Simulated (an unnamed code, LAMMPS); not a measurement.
# Settings and their price: ionic liquid ethylpyridinium methanesulfonate with water at 300 K (87 atoms)

Density of this cell: 1.19 g/cm³. The cell holds 87 atoms: 24 C, 3 N, 45 H, 3 S and 12 O. Its edges and angles: a = 9.748 Å, b = 9.748 Å, c = 9.748 Å, α = 90.0°, β = 90.0°, γ = 90.0°. 3 ethylpyridinium, 3 methanesulfonate, 3 H2O placed at random, at 1.19 g/cm³; overlaps pushed apart, then 10 ps at 700 K with MMFF94 bonds, angles, torsions, charges and radii (Halgren, J. Comput. Chem. 17, 490 (1996)) in harmonic and 12-6 forms; SPC/E water (Berendsen, Grigera and Straatsma, J. Phys. Chem. 91, 6269 (1987)); charges of ions scaled by 0.8. Snapshot after 30 ps at 300 K and fixed volume.

Geometry: as in the input.

Reference run: Kohn-Sham DFT, PBE+D4, PAW (set soft_2), plane waves (unnamed code), cutoff 420 eV, Γ point, fixed occupations.

```
r.m.s. force component                           : 0.8283 eV/Å
pressure                                         : 1.949 GPa
gap (highest filled to lowest empty level) : 1.957 eV
SCF cycles                                       : 10
time                                             : 4.9 s on 4 threads of Intel Xeon 6975P-C (Granite Rapids), shared host
```

Variants, in no order:
A. basis.ecutwfc = "33.1 Ry"
B. charge +1 (smearing 0.025 eV, spin polarised)
C. cutoff 600 eV

Q: Order the variants from the smallest to the largest r.m.s. change of the forces.

A, C, B.

| variant | Δ force, r.m.s. (meV/Å) | share of r.m.s. force (%) |
| --- | --- | --- |
| A. basis.ecutwfc = "33.1 Ry" | 2.73 | 0.330 |
| C. cutoff 600 eV | 5.13 | 0.620 |
| B. charge +1 (smearing 0.025 eV, spin polarised) | 97.3 | 11.8 |

[Logs are printed without paths, hosts, clocks, repeated set-up lines and the standing remarks that a program may print on its own settings, such as how far it seeks lower states.]

[Hosts, paths, dates, database ids (printed as entryN), source tags and the programs' standing remarks are cut or masked in the printed files.]

[The MMFF94 radii named for the starting cell were scaled by 0.96; in molecules described by MMFF94, hydrogen bound to N, O or S took a small fixed 12-6 site in their place.]
